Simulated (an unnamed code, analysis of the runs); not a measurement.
## para-terphenylene with thiolate ends, between Au (111) faces with adatoms

Aim: how well does this molecule conduct, and through which levels?

The experiment to be reproduced. For 4,4''-tribenzenedithiol between gold the thermopower was measured as +14.2 μV/K at room temperature (Reddy et al., Science (2007), as cited in arXiv:1509.02817).

Program: the unnamed code. Level of theory: DFT PBE, plane waves, PAW; relaxation of a junction, electrodes held but for their tips, in the first sound run; inputs show where later runs differ. Results are calculated unless marked as measured.

Most raw output is cut from this account.

### 1. Starting point

The cell holds 79 atoms: 47 Au, 2 S, 18 C and 12 H. Its edges and angles: a = 8.825 Å, b = 8.825 Å, c = 30.328 Å, α = 90.0°, β = 90.0°, γ = 60.0°. Electrodes: Au (111) 3x3 face with an adatom; the apex atoms were set 16.254 Å apart; the free molecule is Sc1ccc(-c2ccc(-c3ccc(S)cc3)cc2)cc1. Regions: lower lead, 28 atoms (28 Au); bridge, 32 atoms (2 S, 18 C and 12 H); upper lead, 19 atoms (19 Au). The structure is stacked along c, and the current runs across the ab planes.

### 2. Relaxation of the scattering region

The bridge and the electrodes' tips relax, while 45 atoms stay at the lead's spacing, so that the ends still repeat as a lead.

Contents of input.yaml:

```yaml
crystal:
  lattice:
    - [8.8246926292, 0.0, 0.0]
    - [4.4123463146, 7.6424079975, 0.0]
    - [0.0, 0.0, 30.3282782935]
  atoms:
    - { symbol: Au, position: [0.833333333, 0.833333333, 0.0] }
    - { symbol: Au, position: [0.833333333, 0.166666667, 0.0] }
    - { symbol: Au, position: [0.833333333, 0.5, 0.0] }
    - { symbol: Au, position: [0.166666667, 0.833333333, 0.0] }
    - { symbol: Au, position: [0.166666667, 0.166666667, 0.0] }
    - { symbol: Au, position: [0.166666667, 0.5, 0.0] }
    - { symbol: Au, position: [0.5, 0.833333333, 0.0] }
    - { symbol: Au, position: [0.5, 0.166666667, 0.0] }
[... 67 atom lines left out ...]
    - { symbol: Au, position: [0.722222222, 0.055555556, 0.920807337] }
    - { symbol: Au, position: [0.055555556, 0.388888889, 0.920807337] }
    - { symbol: Au, position: [0.055555556, 0.722222222, 0.920807337] }
    - { symbol: Au, position: [0.055555556, 0.055555556, 0.920807337] }
kpoints:
  mp_grid: { grid: [2, 2, 1] }
scf:
  occupations: { method: fermi_dirac, width: 0.1 }
hamiltonian:
  xc: pbe
relax:
  constraints:
    - { sites: [0, 1, 2, 3, 4, 5, 6, 7, 8, 9, 10, 11, 12, 13, 14, 15, 16, 17, 18, 19, 20, 21, 22, 23, 24, 25, 26, 61, 62, 63, 64, 65, 66, 67, 68, 69, 70, 71, 72, 73, 74, 75, 76, 77, 78] }
  f_tol: 0.05
  max_steps: 35
```

Launch:

```
$ dft run input.yaml --threads 16 --pin off --max-ram 32768MiB --backend cpu --events-out ev --progress --plain --runs-dir out
```

Elapsed: 7.8 min, on 16 threads of Arm Neoverse N1, shared host; peak memory 17 GiB; 2 h of CPU time.

This run has no spin polarisation although its electron count is odd.

Relaxation path:

```csv
step,energy less that of the first step (eV),largest force component (eV/Å)
1,0.0000,0.9556
2,-0.1781,0.7917
3,-0.2986,0.3670
4,-0.3359,0.1958
5,-0.3756,0.1198
6,-0.3869,0.1175
7,-0.3917,0.0490
8,-0.3917,0.0502
9,-0.3934,0.0348
```

The atoms that moved most (Å):

```csv
atom,dx,dy,dz,length
H50,-0.162,-0.501,0.158,0.550
H60,0.162,0.501,-0.158,0.550
H54,0.418,0.330,-0.094,0.541
H56,-0.418,-0.330,0.094,0.541
H49,-0.169,-0.460,0.130,0.507
H59,0.169,0.460,-0.130,0.507
C32,-0.134,-0.366,0.121,0.408
C47,0.134,0.366,-0.121,0.408
```

Numbers from this step:

* energy at zero smearing: -624520.2173 eV

The largest force component on a free atom ends at 0.035 eV/Å, under the limit of 0.05. The apex atoms end 16.45 Å apart, and their nearest bridge atoms lie at 2.33 Å (Au–S) and 2.33 Å (Au–S).

### 3. The open system

This step: DFT PBE, plane waves, PAW; transmission of a junction between electrodes (unnamed code).

The cell is now read as a scatterer between two semi-infinite leads, named by two sites one period apart. The scattering states in its self-consistent potential are matched to the leads' states at each energy. A mesh across the current samples the surface zone of the faces.

Contents of input.yaml:

```yaml
crystal:
  lattice:
    - [8.8246926292, 0.0, 0.0]
    - [4.4123463146, 7.6424079975, 0.0]
    - [0.0, 0.0, 30.3282782935]
  atoms:
    - { symbol: Au, position: [0.833333333, 0.833333333, 0.0] }
    - { symbol: Au, position: [0.833333333, 0.166666667, 0.0] }
    - { symbol: Au, position: [0.833333333, 0.5, 0.0] }
    - { symbol: Au, position: [0.166666667, 0.833333333, 0.0] }
    - { symbol: Au, position: [0.166666667, 0.166666667, 0.0] }
    - { symbol: Au, position: [0.166666667, 0.5, 0.0] }
    - { symbol: Au, position: [0.5, 0.833333333, 0.0] }
    - { symbol: Au, position: [0.5, 0.166666667, 0.0] }
[... 67 atom lines left out ...]
    - { symbol: Au, position: [0.722222222, 0.055555556, 0.920807337] }
    - { symbol: Au, position: [0.055555556, 0.388888889, 0.920807337] }
    - { symbol: Au, position: [0.055555556, 0.722222222, 0.920807337] }
    - { symbol: Au, position: [0.055555556, 0.055555556, 0.920807337] }
kpoints:
  mp_grid: { grid: [4, 4, 1] }
scf:
  occupations: { method: fermi_dirac, width: 0.1 }
hamiltonian:
  xc: pbe
output:
  transmission: { leads: [[70, 8]], e_range: [-2.0, 2.0], de: 0.05, kmesh: [4, 4] }
  dos: { projected: true, e_range: [-5, 4] }
  write_potential: true
  write_density: true
  volumetric_format: npy
  elf: true
```

Elapsed: 61 min, on 16 threads; peak memory 24 GiB; 13 h of CPU time.

Numbers from this step:

```
energy at zero smearing                                      : -624522.0580 eV
transmission at the energy nearest the Fermi level, one spin : 0.06405
step of the lead's Hamiltonian                               : 36.7 meV
channels of the bulk lead, one spin, mean over the mesh      : 7.688
```

Table of transmission, one spin by energy, zero at the Fermi level:

```csv
energy (eV),"transmission, one spin"
-2.00,0.796
-1.90,0.767
-1.80,0.544
-1.70,0.378
-1.55,0.610
-1.50,0.937
-1.45,0.791
-1.35,0.374
-1.25,0.182
-1.15,0.0965
-1.05,0.0624
-0.90,0.0565
-0.80,0.0882
-0.70,0.210
-0.60,0.681
-0.55,0.937
-0.50,0.935
-0.40,0.840
-0.30,0.980
-0.25,0.847
-0.15,0.348
-0.05,0.108
0.00,0.0640
0.05,0.0411
0.15,0.0207
0.25,0.0120
0.40,0.0101
0.50,0.00385
0.60,0.00274
0.70,0.00220
0.80,0.00185
0.90,0.00165
1.05,0.00157
1.15,0.00161
1.25,0.00182
1.35,0.00194
1.45,0.00116
1.55,0.00176
1.70,0.00325
1.80,0.00411
1.90,0.00747
2.00,0.0156
```

The open channels of the lead, one spin by energy, zero at the Fermi level:

```csv
energy (eV),"open channels of the lead, one spin"
-2.00,15.9
-1.85,13.9
-1.70,9.19
-1.60,7.19
-1.45,4.94
-1.30,6.44
-1.15,5.69
-1.05,5.69
-0.90,5.69
-0.75,5.69
-0.60,5.81
-0.50,5.81
-0.35,6.56
-0.20,7.69
-0.05,7.69
0.00,7.69
0.05,7.69
0.20,7.69
0.35,7.06
0.50,7.31
0.60,7.31
0.75,7.31
0.90,7.31
1.05,8.06
1.15,8.06
1.30,8.62
1.45,7.88
1.60,7.88
1.70,7.88
1.85,7.5
2.00,7.5
```

The planar mean of the electrostatic potential energy, less the Fermi level by z:

z (Å), planar mean of the electrostatic potential energy, less the Fermi level (eV) and a bar from the least value:
```
        0      -16.2 
        1        0.0 ########################
        2      -12.5 #####
        3       -8.2 ############
        4       -3.1 ###################
        5      -15.0 ##
        6        2.4 ###########################
        7        2.6 ############################
        8        3.2 ############################
        9        4.2 ##############################
       10        2.2 ###########################
       11        3.1 ############################
       12        1.9 ###########################
       13        3.5 #############################
       14        1.7 ##########################
       15        3.1 ############################
       16        1.4 ##########################
       17        3.6 #############################
       18        2.1 ###########################
       19        2.9 ############################
       20        2.0 ###########################
       21        3.6 #############################
       22        3.4 #############################
       23        2.6 ############################
       24        3.0 ############################
       25       -9.7 ##########
       26      -10.9 ########
       27       -1.0 ######################
       28      -16.0 
       29        0.5 ########################
       30      -13.7 ####
```

Projected DOS an atom over height of the atomic layer and energy from the Fermi level.  broadened by a Gaussian of 0.15 eV, since few k-points sample the long cell.

Ten even steps from '_' (0.00 states/eV) to '@' (3.90 states/eV), each cell a mean:
```
__________________________________________________
__________________________________________________
__________________________________________________
__________________________________________________
________..________________________________..______
________::________________________________::______
______..--________________________________--..____
______..--________________________________--..____
______..::________________________________::..____
..........________________________________........
--::::::..________________________________..::::::
******--..__..::....____::::____..::....__..--****
++**##++..____..__..____....______..__..__..++##**
==++**@@..________________________________..@@**++
====##@@..________________________________::@@##==
**==**##..________________________________..##**==
====****..________________________________..****==
==++##**..________..__________..__..______..**##++
##**##++..________..____....__..__________..++##**
****++**..____..________....______________..**++**
**++++**____________________________________**++++
++====++..________________________________..++====
```
Columns: height of the atomic layer (Å) from 0 to 27.9 (not evenly spaced); rows upwards: energy from the Fermi level (eV) from -4.97 to 1.47.

Electrostatic potential energy in the cb plane at fractional x = 0.365, with atoms of Au and S and C and H within 0.2 Å of it. With pseudopotentials it is smooth inside the atoms' cores, unlike the true potential.

Values in eV, 13 rows by 16 columns, each cell a mean:
```
  7 -13  -6   4  -2   9  11  11  11  11  11  11  11  11  11  11
  6 -18 -10   6   4  10  11  11  11  11  11  11  11  11  11  11
  9   3   5 -11 -29   6  11  11  11  11  11  11  11  11  11  10
  9   8   8 -20 -38   2  10  11  11  11  11  11  11  10   4  -4
  8  -5  -1  -2 -15   6   6  10  11  11  11  11  10  -9 -22 -29
  6 -21 -12   7   6   6  -3   8  11  11  11   8   7 -20 -17  -6
  8  -3   0  -3 -17   5   2   2   5   2   7  -5   1   2   7  10
  9   8   8 -20 -38   1  -1 -27 -19 -27   3  -7   5   9  11  11
  9   2   4 -10 -27   5  -1 -28 -10  -9   7   7  10  11  11  11
  6 -19 -11   7   5  10   9   0   8  10  11  11  11  11  11  11
  7 -11  -5   3  -4   9  11  11  11  11  11  11  11  11  11  11
  9   7   7 -16 -36   3  11  11  11  11  11  11  11  11  11  11
  9   6   7 -16 -35   4  11  11  11  11  11  11  11  11  11  11
```
Columns run along c (16.0 Å, from fractional 0.03 to 0.55 of the cell; values clipped at the 3rd and 97th percentile), rows up along b (8.8 Å). Atoms in or near the plane, at fractional coordinates: Au at (0.16, 0.06), Au at (0.16, 0.39), Au at (0.16, 0.72), S at (0.27, 0.38), C at (0.32, 0.39), C at (0.52, 0.64).

ELF in the cb plane at fractional x = 0.365, with atoms of Au and S and C and H within 0.2 Å of it. It is the smooth field of the valence electrons, not physical close to the nuclei.

Ten even steps from '0' (0.00) to '9' (0.92), each cell a mean:
```
22212344322234432100000000000000000000000000
32223455421222221100000000000000000000000000
32223455422222221100000000000000000000000000
22222344322233332100000000000000000000000111
22112232222355543210000000000000000000112233
21111122222467653211000000000000000001234455
21111122223567653211111000000000000001356776
21111222222456542222221100000000000002567984
22212344322234322233332100000000011013665992
32223455421222222334332100000000243114752796
32223455421122222344322211231001466424885687
22222344322233322233345433564101588544798665
22112232222455532223477666666312699644577532
21111122223567653124786688447523699742355310
21111122223567653115751499437633589731122100
21111222222456543115873488668743567520000000
22212344322234432015999876667533344310000000
32223455422222221004899863344321222100000000
32223455421222221002688741112110011000000000
22222344322233332100256420000000000000000000
22112232222455543100012200000000000000000000
21111122123567653210000000000000000000000000
21111122123567653210000000000000000000000000
21111222212456543210000000000000000000000000
```
Columns run along c (16.0 Å, from fractional 0.00 to 0.53 of the cell), rows up along b (8.8 Å). Atoms in or near the plane, at fractional coordinates: Au at (0.16, 0.06), Au at (0.16, 0.39), Au at (0.16, 0.72), S at (0.27, 0.38), C at (0.32, 0.39), C at (0.52, 0.64).

Valence density in the cb plane at fractional x = 0.365, with atoms of Au and S and C and H within 0.2 Å of it. It is the smooth field of the valence electrons, not physical close to the nuclei.

Ten even steps from '0' (0.0 e/Å³) to '9' (1.9 e/Å³), each cell a mean:
```
00000000000000000000000000000000000000000000
00000000000000000000000000000000000000000000
00000000000000000000000000000000000000000000
00000000000000000000000000000000000000000000
00000000000000000000000000000000000000000000
00000000000000000000011000000111122210000000
00000000000000000001233210002343346630000000
00000000000000001123578510014775457840000000
00000000000000002568999520015874223310000111
00000000000000014899886410012432111000000122
00000000000111125986432100000110000000000122
11001110002443224542110000000000000000000111
32223431113785212211000000000000000000000000
44457863224884210000000000000000000000000000
24678984223542100000000000000000000000000000
35555652111111000000000000000000000000000000
54322211000000000000000000000000000000000000
22100000000000000000000000000000000000000000
00000000000000000000000000000000000000000000
00000000000000000000000000000000000000000000
00000000000000000000000000000000000000000000
00000000000000000000000000000000000000000000
00000000000000000000000000000000000000000000
00000000000000000000000000000000000000000000
```
Columns run along c (16.0 Å, from fractional 0.27 to 0.79 of the cell), rows up along b (8.8 Å). Atoms in or near the plane, at fractional coordinates: S at (0.27, 0.38), C at (0.32, 0.39), C at (0.52, 0.64), H at (0.69, 0.70).

The transmission at the computed energy nearest the Fermi level is 0.0640. The value hangs on where a semilocal functional puts the molecule's levels, which is known only roughly. The lead's Hamiltonian steps by 36.7 meV, which the program calls too much for a lead.

### 4. Conductance and thermopower from T(E)

This step: Landauer integrals over the computed T(E), interpolated linearly between its energies (analysis of the runs above).

Conductance and thermopower are moments of T(E) over the thermal window.

Numbers from this step:

```
conductance at 300 K, interpolated from T(E) : 0.07631 G₀
```

T(E) held rigid; rough near sharp steps of T(E). The conductance at 300 K by shift of the leads' level:

```csv
shift of the leads' level (eV),conductance at 300 K (G₀)
-1.65,0.402
-1.55,0.637
-1.45,0.725
-1.30,0.283
-1.20,0.140
-1.10,0.0799
-1.00,0.0582
-0.90,0.0607
-0.75,0.152
-0.65,0.428
-0.55,0.838
-0.45,0.878
-0.35,0.903
-0.25,0.788
-0.10,0.228
0.00,0.0763
0.10,0.0315
0.20,0.0168
0.30,0.0133
0.45,0.00647
0.55,0.00336
1.65,0.00282
```

(Continued in part 2 of 2.)

[Logs are printed without paths, hosts, clocks, repeated set-up lines and the standing remarks that a program may print on its own settings, such as how far it seeks lower states.]

[Hosts, paths, dates, database ids (printed as entryN), source tags and the programs' standing remarks are cut or masked in the printed files.]
